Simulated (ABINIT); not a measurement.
**K2Te (Fm-3m): Bethe-Salpeter spectra with ABINIT**

Aim: the absorption spectrum of K2Te (Fm-3m) with electron-hole interaction, and what each part of the kernel does.

Method: LDA and many-body steps on it, plane waves, in ABINIT 10.8.3.

The database entry behind the starting cell differs from later determinations by our own check (0.1 to 0.3 % short, probably kX units), so it need not match the best structure at ambient conditions.

### 1. The structure

Symmetry: Fm-3m, No. 225, cubic system. Conventional cell: a = 8.152 Å, b = 8.152 Å, c = 8.152 Å, α = 90.00°, β = 90.00°, γ = 90.00°. Nearest to K lie 4 Te at 3.53 Å. Te has 8 K at 3.53 Å nearest. Farther neighbours and most contacts between anions are not listed.

The cell and positions come from the Crystallography Open Database and are kept as given unless a step says otherwise. Spin-orbit coupling is left out unless a step names it.

### 2. Empty states on the mesh, 2×2×2 mesh, 91 bands

This step: ABINIT 10.8.3; DFT, LDA, plane waves, norm-conserving pseudopotentials.

The sums over transitions need many empty states on a uniform mesh; this step solves for them.

File run.abi:

```
acell 3*1.0 Angstrom
rprim 
  -0.000000000000 4.076000000000 4.076000000000
  4.076000000000 -0.000000000000 4.076000000000
  4.076000000000 4.076000000000 -0.000000000000
ntypat 2
znucl 19 52
natom 3
typat 1 1 2
xred 
  0.250000000000 0.250000000000 0.250000000000
  0.750000000000 0.750000000000 0.750000000000
  0.000000000000 0.000000000000 0.000000000000
pp_dirpath "pseudos"
pseudos "K.upf, Te.upf"
ecut 34
ngkpt 2 2 2
nshiftk 1
shiftk 0 0 0
kptopt 1
chksymbreak 0
iscf -2
irdden 1
istwfk *1
nband 91
nbdbuf 8
tolwfr 1e-09
nstep 60
prtvol 0
indata_prefix "in"
outdata_prefix "out"
tmpdata_prefix "tmp"
```

Launch:

```console
> OMP_NUM_THREADS=1 mpirun -n 4 abinit run.abi > log
```

Numbers of over 12 decimals in the logs are rounded to 6 here.

Output:

```text
.Version 10.8.3 of ABINIT. v10.8.2 released Aug 2026.

 Symmetries : space group Fm -3 m (#225); Bravais cF (face-center cubic)
[... echo of the input left out ...]
== DATASET  1 ==================================================================
-   mpi_nproc: 4, omp_nthreads: 1 (-1 if OMP is not activated)
-    --> not optimal distribution: autoparal keyword recommended in input file <--

--- !DatasetInfo
iteration_state: {dtset: 1, }
dimensions: {natom: 3, nkpt: 3, mband: 91, nsppol: 1, nspinor: 1, nspden: 1, mpw: 8694, }
cutoff_energies: {ecut:  34.0, pawecutdg:  -1.0, }
[...]
1.04468    1.04468    1.04468    1.11165    1.11165    1.11165    1.12639    1.12639
   1.15578    1.20626    1.25310    1.25310    1.25310    1.29392    1.29392    1.29392
   1.31120    1.31120    1.40029
 prteigrs : prtvol=0 or 1, do not print more k-points.

== END DATASET(S) ==============================================================
================================================================================

 -outvars: echo values of variables after computation  --------
            nband          91
             nkpt           3
          spgroup         225
 [... the other variables as echoed above ...]

 Calculation completed.
```

The job ended after 22 s (4 MPI ranks of Intel Xeon 6975P-C (Granite Rapids), shared host; peak memory 0.4 GiB).

Numbers from this step:

```yaml
gap: 1.961 eV
k_of_the_valence_top: 0.5, 0, 0
k_of_the_conduction_bottom: 0, 0, 0
least_direct_gap: 2.020 eV
k_points_computed: 3
lowest_point_of_the_top_converged_band_above_the_valence_top: 31.90 eV
```

On this mesh the gap is 1.961 eV.

The density comes from a self-consistent run that is not shown.

### 3. Screening, 2×2×2 mesh, 83 bands, screening to 98 eV

The RPA dielectric matrix is built and inverted for each q.

This step: RPA screening on LDA, plane waves, norm-conserving pseudopotentials.

run.abi, as its differences from that of step 2:

```diff
@@ -21,10 +21,11 @@
 chksymbreak 0
-iscf -2
-irdden 1
 istwfk *1
-nband 91
-nbdbuf 8
-tolwfr 1e-09
-nstep 60
-prtvol 0
+occopt 1
+irdwfk 1
+optdriver 3
+nband 83
+ecuteps 3.6
+inclvkb 2
+awtr 1
+symchi 1
 indata_prefix "in"
```

Output:

```text
.Version 10.8.3 of ABINIT. v10.8.2 released Aug 2026.

 Symmetries : space group Fm -3 m (#225); Bravais cF (face-center cubic)
[... echo of the input left out ...]
== DATASET  1 ==================================================================
-   mpi_nproc: 4, omp_nthreads: 1 (-1 if OMP is not activated)

--- !DatasetInfo
iteration_state: {dtset: 1, }
dimensions: {natom: 3, nkpt: 3, mband: 83, nsppol: 1, nspinor: 1, nspden: 1, mpw: 8694, }
cutoff_energies: {ecut:  34.0, pawecutdg:  -1.0, }
[...]
--------------------------------------------------------------------------------
[... chi0 elements left out ...]
 For q-point:  0.000010 0.000020 0.000030
  dielectric constant =   5.1627
  dielectric constant without local fields =   6.3793

  Average fulfillment of the sum rule on Im[epsilon] for q-point    1 :     48.86  [%]
[... wings left out ...]
  q-point number  2        q = ( 0.500000, 0.000000, 0.000000) [r.l.u.]
--------------------------------------------------------------------------------
[... chi0 elements left out ...]
  Average fulfillment of the sum rule on Im[epsilon] for q-point    2 :     55.28  [%]

 [... 1 further q-points ...]
```

It took 12 s on 4 MPI ranks; peak memory 1 GiB; 47 s of CPU time.

This step gave:

* ε∞ with local fields, on this mesh, along the program's q direction: 5.163
* the same without local fields: 6.379
* plasma frequency: 18.61 eV
* plane waves in the screening matrix: 307

Local fields lower ε∞ by 19 %. On a Γ-centred mesh this coarse the value itself is usually too large, while a short band sum pulls it down.

### 4. Self-energy, 2×2×2 mesh, 83 bands, screening to 98 eV

The self-energy is evaluated for the states that the input lists, and the levels follow from it, in one-shot runs by the linearised quasiparticle equation.

This step: G0W0 on LDA, plane waves, norm-conserving pseudopotentials.

run.abi, as its differences from that of step 3:

```diff
@@ -24,8 +24,17 @@
 irdwfk 1
-optdriver 3
+optdriver 4
 nband 83
+gwcalctyp 0
+ecutsigx 34
+symsigma 1
+nkptgw 2
+kptgw 
+  0.5000000000 0.0000000000 0.0000000000
+  0.0000000000 0.0000000000 0.0000000000
+bdgw 
+  16 19
+  15 20
 ecuteps 3.6
-inclvkb 2
-awtr 1
-symchi 1
+irdscr 1
+ppmodel 1
 indata_prefix "in"
```

Output:

```text
.Version 10.8.3 of ABINIT. v10.8.2 released Aug 2026.

 Symmetries : space group Fm -3 m (#225); Bravais cF (face-center cubic)
[... echo of the input left out ...]
== DATASET  1 ==================================================================
-   mpi_nproc: 4, omp_nthreads: 1 (-1 if OMP is not activated)

--- !DatasetInfo
iteration_state: {dtset: 1, }
dimensions: {natom: 3, nkpt: 3, mband: 83, nsppol: 1, nspinor: 1, nspden: 1, mpw: 8694, }
cutoff_energies: {ecut:  34.0, pawecutdg:  -1.0, }
[...]
Band     E0 <VxcDFT>   SigX SigC(E0)      Z dSigC/dE  Sig(E)    E-E0       E
[...]
19   5.695  -8.387  -3.512  -2.943   0.816  -0.226  -6.811   1.576   7.272
       20   5.695  -8.387  -3.512  -2.943   0.816  -0.226  -6.811   1.576   7.272

== END DATASET(S) ==============================================================
================================================================================

 -outvars: echo values of variables after computation  --------
           etotal      0.0000000000E+00
            nband          83
             nkpt           3
          spgroup         225
 [... the other variables as echoed above ...]

 Calculation completed.
```

It took 7.7 s on 4 MPI ranks; peak memory 1.1 GiB; 30 s of CPU time.

Numbers from this step:

| Item | Value |
| --- | --- |
| G0W0 gap on the points computed | 3.490 eV |
| starting gap on the mesh | 1.961 eV |
| k of the valence top | 0.5, 0, 0 |
| k of the conduction bottom | 0, 0, 0 |
| least direct G0W0 gap on the computed points | 3.531 eV |

The gap on the mesh goes from 1.96 eV to 3.49 eV, a correction of +1.53 eV.

The gap opens by 1.529 eV; the next steps shift the empty bands rigidly by 1.529 eV.

### 5. Excitons

Optical absorption needs the electron-hole interaction, solved here in a basis of vertical transitions on the mesh.

This step: Bethe-Salpeter equation on LDA with a scissors shift, plane waves, norm-conserving pseudopotentials.

run.abi, as its differences from that of step 4:

```diff
@@ -24,17 +24,17 @@
 irdwfk 1
-optdriver 4
-nband 83
-gwcalctyp 0
-ecutsigx 34
-symsigma 1
-nkptgw 2
-kptgw 
-  0.5000000000 0.0000000000 0.0000000000
-  0.0000000000 0.0000000000 0.0000000000
-bdgw 
-  16 19
-  15 20
+optdriver 99
+bs_calctype 1
+mbpt_sciss 1.529 eV
+bs_loband 15
+nband 26
+bs_exchange_term 1
+bs_coulomb_term 11
+bs_coupling 0
+bs_algorithm 1
+bs_freq_mesh 0 10 0.1 eV
+zcut 0.15 eV
 ecuteps 3.6
+ecutwfn 17
+inclvkb 2
 irdscr 1
-ppmodel 1
 indata_prefix "in"
```

Output:

```text
.Version 10.8.3 of ABINIT. v10.8.2 released Aug 2026.

 Symmetries : space group Fm -3 m (#225); Bravais cF (face-center cubic)
[... echo of the input left out ...]
== DATASET  1 ==================================================================
-   mpi_nproc: 4, omp_nthreads: 1 (-1 if OMP is not activated)

--- !DatasetInfo
iteration_state: {dtset: 1, }
dimensions: {natom: 3, nkpt: 3, mband: 26, nsppol: 1, nspinor: 1, nspden: 1, mpw: 3119, }
cutoff_energies: {ecut:  17.0, pawecutdg:  -1.0, }
electrons: {nelect:   3.40000000E+01, charge:   0.00000000E+00, occopt:   1.00000000E+00, tsmear:   1.00000000E-02, }

 Exciton: Calculation of dielectric properties by solving the Bethe-Salpeter equation
 in frequency domain and reciprocal space on a transitions basis set.
 Based on a program developed by L. Reining, V. Olevano, F. Sottile,
 S. Albrecht, and G. Onida. Incorporated in ABINIT by M. Giantomassi.

.Using double precision arithmetic ; gwpc =  8

[... cell and pseudopotentials left out ...]
--------------------------------------------------------------------------------

 ==== K-mesh for the wavefunctions ====
 Number of points in the irreducible wedge :     3
[... list of points left out ...]
 Together with 48 symmetry operations and time-reversal symmetry
 yields     8 points in the full Brillouin Zone.

 ==== Q-mesh for the screening function ====
 Number of points in the irreducible wedge :     3
[... list of points left out ...]
 Together with 48 symmetry operations and time-reversal symmetry
 yields     8 points in the full Brillouin Zone.

 vcoul_init : cutoff-mode = AUXILIARY_FUNCTION
 q-points for optical limit:   1
     1)      0.000010    0.000020    0.000030
 setmesh: FFT mesh size selected  =    30x   30x   30
          total number of points  =        27000

 ==== Fundamental parameters for the solution of the Bethe-Salpeter equation: ====
 Algorithm: Direct diagonalization.
 Dimension of the v, W matrices,  npweps  = 307
 Cutoff for the wavefunctions,    npwwfn  = 3119
 Number of k-points in the IBZ,   nkibz   = 3
 Highest empty band included,     nband   = 26
 === Spin UP ===
 Number of resonant transitions          216
 Lowest occupied state                   15
 Highest occupied state                  17
 Lowest unoccupied state                 18
 Highest unoccupied state                26
 Minimum frequency [eV]           Emin    =   0.00
 Maximum frequency [eV]           Emax    =  10.00
 Frequency step [eV]              dE      =   0.10
 Lorentzian broadening [eV]       eta     =   0.15
 RPA L0 with KS energies and KS wavefunctions
 Scissors operator energy [eV] =          1.53
 Local fields effects (v term) included
 Excitonic effects (W term) included
 Full W_GG' included
 W is read from an external SCR file
 Resonant-only calculation (Hermitian case)

 Calculating epsilon_Macro(q-->0,w), along the following directions:
 q = (  1.415541  0.000000  0.000000) [r.l.u.]
 q = (  0.000000  1.415541  0.000000) [r.l.u.]
 q = (  0.000000  0.000000  1.415541) [r.l.u.]
 q = (  0.000000  1.225895  1.225895) [r.l.u.]
 q = (  1.225895  0.000000  1.225895) [r.l.u.]
 q = (  1.225895  1.225895  0.000000) [r.l.u.]
 Number of electrons calculated from density =   33.8849; Expected =   34.0000
 average of density, n =  0.037075
 r_s =    1.8604
 omega_plasma =   18.5735 [eV]

. Writing resonant excitonic Hamiltonian on file out_BSR; file size=   0.00 [Gb].
 Direct diagonalization of the resonant excitonic Hamiltonian, Matrix size= 216
. Using LAPACK sequential version.
 Excitonic eigenvalues in eV up to n=   32
   2.87849   2.88203   2.88204   3.81861   3.89249   3.89250   3.94530   3.94531
   3.97942   4.57863   4.57890   4.58907   4.61715   4.65530   4.65540   4.68995
   4.71370   4.78083   4.81692   4.81699   5.07744   5.07794   5.08256   5.12003
   5.12035   5.12041   5.24807   5.25917   5.31573   5.31592   5.32200   5.39389

 First excitonic eigenvalue=    2.88 [eV]
 Last  excitonic eigenvalue=    9.16 [eV]

 GW  direct gap       3.55  0.00 [eV]
 EXC direct gap       2.88  0.00 [eV]
 EXC binding energy   0.67  0.00 [eV]

 Excitonic eigenvalues up to the GW energy gap [eV]
  1 (  2.88  0.00)
  2 (  2.88  0.00)
  3 (  2.88  0.00)

 Macroscopic dielectric function:
 omega [eV] <KS_RPA_nlf>  <GW_RPA_nlf>  <BSE>
   0.0000   5.9049   0.0000   4.2911   0.0000   4.9341   0.0000
   0.1000   5.9114   0.0197   4.2927   0.0046   4.9371   0.0090
   0.2000   5.9308   0.0399   4.2973   0.0093   4.9461   0.0182
   0.3000   5.9638   0.0610   4.3050   0.0140   4.9611   0.0275
   0.4000   6.0110   0.0837   4.3158   0.0188   4.9825   0.0372
   0.5000   6.0736   0.1087   4.3299   0.0238   5.0104   0.0474
   0.6000   6.1534   0.1367   4.3474   0.0289   5.0452   0.0583
   0.7000   6.2525   0.1690   4.3683   0.0343   5.0874   0.0699
   0.8000   6.3740   0.2071   4.3928   0.0399   5.1376   0.0825
   0.9000   6.5221   0.2532   4.4212   0.0459   5.1965   0.0964

 Writing KS-RPA macroscopic dielectric function without local fields to file: out_RPA_NLF_MDF
 Writing GW-RPA macroscopic dielectric function without local fields to file: out_GW_NLF_MDF
 Writing EXC Macroscopic dielectric function to file: out_EXC_MDF

== END DATASET(S) ==============================================================
================================================================================

 -outvars: echo values of variables after computation  --------
           etotal      0.0000000000E+00
            nband          26
             nkpt           3
          spgroup         225
 [... the other variables as echoed above ...]

 Calculation completed.
```

Run time: 6 s. Hardware: 4 MPI ranks; peak memory 0.46 GiB; 23 s of CPU time.

Numbers from this step:

```yaml
direct_gap_of_the_transition_levels: 3.549 eV
transitions_in_the_window: 216
first_strong_exciton_over_a_fiftieth_of_the_strongest_listed: 2.878 eV
lowest_state: 2.878 eV
binding_of_the_lowest_state_below_the_direct_gap: 0.6700 eV
coulomb_term_of_one_mesh_cell: 0.7712 eV
```

The binding is 0.87 times the screened Coulomb term of one mesh cell (0.77 eV), so it is not shown settled.

The lowest state lies at 2.878 eV, 0.670 eV under the direct gap.

Lines within 3 meV are set at the lowest of them, and the highest group, which the list may cut short, is left out. Exciton lines, with heights relative to the strongest:

| position (eV) | lines merged | oscillator strength, relative |
| --- | --- | --- |
| 2.878 | 1 | 52 |
| 2.882 | 2 | 100 |
| 3.819 | 1 | 0.0 |
| 3.893 | 2 | 3.8 |
| 3.945 | 2 | 9.4 |
| 3.979 | 1 | 6.3 |
| 4.579 | 2 | 15 |
| 4.589 | 1 | 0.0 |
| 4.617 | 1 | 20 |
| 4.655 | 2 | 0.3 |

The ε₂ has structure finer than the step of the table below, so its rows give means over 0.5 eV, whole bins alone (the curve runs from 0 to 10 eV). Peaks (eV: height): BSE 2.90: 18.2, 4.80: 8.95, 5.60: 5.63, 7.50: 5.35; no electron-hole interaction 3.50: 12.4, 5.30: 15.0, 6.40: 7.04, 8.10: 6.13; Kohn-Sham, no shift 2.00: 13.4, 3.80: 15.2, 4.90: 6.83, 6.60: 5.90.

Mean over the three Cartesian directions of q; broadening 0.15 eV; transition window only. Limits: finite bands, cutoff and mesh; exchange with frozen shells missing; no spin-orbit coupling; coarse k mesh; exciton not shown settled in the k mesh. The ε₂ by photon energy; means over each step:

| photon energy (eV) | BSE | no electron-hole interaction | Kohn-Sham, no shift |
| --- | --- | --- | --- |
| 0.5 | 0.0482 | 0.0240 | 0.113 |
| 1.0 | 0.114 | 0.0529 | 0.332 |
| 1.5 | 0.241 | 0.0948 | 1.43 |
| 2.0 | 0.615 | 0.171 | 8.31 |
| 2.5 | 3.77 | 0.358 | 2.20 |
| 3.0 | 10.3 | 1.30 | 2.92 |
| 3.5 | 1.81 | 8.23 | 5.50 |
| 4.0 | 2.42 | 2.42 | 9.89 |
| 4.5 | 5.05 | 2.90 | 4.26 |
| 5.0 | 6.93 | 4.93 | 4.18 |
| 5.5 | 4.41 | 10.2 | 1.30 |
| 6.0 | 1.99 | 4.39 | 1.17 |
| 6.5 | 0.781 | 4.38 | 4.44 |
| 7.0 | 1.25 | 1.33 | 3.12 |
| 7.5 | 4.47 | 1.13 | 1.24 |
| 8.0 | 2.40 | 4.34 | 1.46 |
| 8.5 | 2.29 | 3.22 | 0.424 |
| 9.0 | 2.81 | 1.31 | 0.134 |
| 9.5 | 0.725 | 1.46 | 0.0788 |

### 6. Triplet (no exchange term)

run.abi, as its differences from that of step 5:

```diff
@@ -28,4 +28,4 @@
 bs_loband 15
-nband 26
-bs_exchange_term 1
+nband 21
+bs_exchange_term 0
 bs_coulomb_term 11
@@ -33,3 +33,3 @@
 bs_algorithm 1
-bs_freq_mesh 0 10 0.1 eV
+bs_freq_mesh 0 8 0.05 eV
 zcut 0.15 eV
```

Output:

```text
.Version 10.8.3 of ABINIT. v10.8.2 released Aug 2026.

 Symmetries : space group Fm -3 m (#225); Bravais cF (face-center cubic)
[... echo of the input left out ...]
== DATASET  1 ==================================================================
-   mpi_nproc: 4, omp_nthreads: 1 (-1 if OMP is not activated)

--- !DatasetInfo
iteration_state: {dtset: 1, }
dimensions: {natom: 3, nkpt: 3, mband: 21, nsppol: 1, nspinor: 1, nspden: 1, mpw: 3119, }
cutoff_energies: {ecut:  17.0, pawecutdg:  -1.0, }
electrons: {nelect:   3.40000000E+01, charge:   0.00000000E+00, occopt:   1.00000000E+00, tsmear:   1.00000000E-02, }

 Exciton: Calculation of dielectric properties by solving the Bethe-Salpeter equation
 in frequency domain and reciprocal space on a transitions basis set.
 Based on a program developed by L. Reining, V. Olevano, F. Sottile,
 S. Albrecht, and G. Onida. Incorporated in ABINIT by M. Giantomassi.

.Using double precision arithmetic ; gwpc =  8

[... cell and pseudopotentials left out ...]
--------------------------------------------------------------------------------

 ==== K-mesh for the wavefunctions ====
 Number of points in the irreducible wedge :     3
[... list of points left out ...]
 Together with 48 symmetry operations and time-reversal symmetry
 yields     8 points in the full Brillouin Zone.

 ==== Q-mesh for the screening function ====
 Number of points in the irreducible wedge :     3
[... list of points left out ...]
 Together with 48 symmetry operations and time-reversal symmetry
 yields     8 points in the full Brillouin Zone.

 vcoul_init : cutoff-mode = AUXILIARY_FUNCTION
 q-points for optical limit:   1
     1)      0.000010    0.000020    0.000030
 setmesh: FFT mesh size selected  =    30x   30x   30
[...]
q = (  1.225895  1.225895  0.000000) [r.l.u.]
 Number of electrons calculated from density =   33.8849; Expected =   34.0000
 average of density, n =  0.037075
 r_s =    1.8604
 omega_plasma =   18.5735 [eV]

. Writing resonant excitonic Hamiltonian on file out_BSR; file size=   0.00 [Gb].
 Direct diagonalization of the resonant excitonic Hamiltonian, Matrix size= 96
. Using LAPACK sequential version.
 Excitonic eigenvalues in eV up to n=   32
   2.80164   2.80778   2.80795   3.79062   3.80459   3.80512   3.87275   3.91045
   3.91047   4.49898   4.50610   4.51480   4.56286   4.58005   4.58163   4.62647
   4.63126   4.69601   4.71618   4.73516   4.96738   4.99875   5.00051   5.06023
   5.06213   5.11222   5.22336   5.23419   5.31337   5.32380   5.34242   5.35366

 First excitonic eigenvalue=    2.80 [eV]
 Last  excitonic eigenvalue=    7.92 [eV]

 GW  direct gap       3.55  0.00 [eV]
 EXC direct gap       2.80  0.00 [eV]
 EXC binding energy   0.75  0.00 [eV]

 Excitonic eigenvalues up to the GW energy gap [eV]
  1 (  2.80  0.00)
  2 (  2.81  0.00)
  3 (  2.81  0.00)

 Macroscopic dielectric function:
 omega [eV] <KS_RPA_nlf>  <GW_RPA_nlf>  <BSE>
   0.0000   5.3966   0.0000   3.8747   0.0000   4.8839   0.0000
   0.0500   5.3982   0.0097   3.8751   0.0022   4.8848   0.0055
   0.1000   5.4030   0.0194   3.8762   0.0044   4.8876   0.0110
[...]
0.4000   5.5010   0.0824   3.8985   0.0181   4.9431   0.0456
   0.4500   5.5298   0.0944   3.9049   0.0205   4.9591   0.0518

 Writing KS-RPA macroscopic dielectric function without local fields to file: out_RPA_NLF_MDF
 Writing GW-RPA macroscopic dielectric function without local fields to file: out_GW_NLF_MDF
 Writing EXC Macroscopic dielectric function to file: out_EXC_MDF

== END DATASET(S) ==============================================================
================================================================================

 -outvars: echo values of variables after computation  --------
           etotal      0.0000000000E+00
            nband          21
             nkpt           3
          spgroup         225
 [... the other variables as echoed above ...]

 Calculation completed.
```

Elapsed: 4.1 s, on 4 MPI ranks; peak memory 0.42 GiB.

The lowest triplet lies at 2.802 eV; without spin-orbit coupling triplets are dark, so no spectrum is read.

(Part 1 of 3 ends here.)

[Paths, hosts, dates, memory and timing lines, banners, echoed tables and standing remarks are left out of the program output.]

[Logs are printed without paths, hosts, clocks, repeated set-up lines and the standing remarks that a program may print on its own settings, such as how far it seeks lower states.]

[Runs of the session that timed out or met a known fault of the program may be left out.]

[Hosts, paths, dates, database ids (printed as entryN), source tags and the programs' standing remarks are cut or masked in the printed files.]

[G0W0 gaps are taken among the corrected bands and points alone; a level outside them can change the order at an edge.]

[Where the unnamed code stands beside ABINIT at settings called matched, ABINIT's density can come from a denser mesh and the files from another edition; pairs whose starting gaps differed by over 0.03 eV were left out, so agreement reads better than it is.]
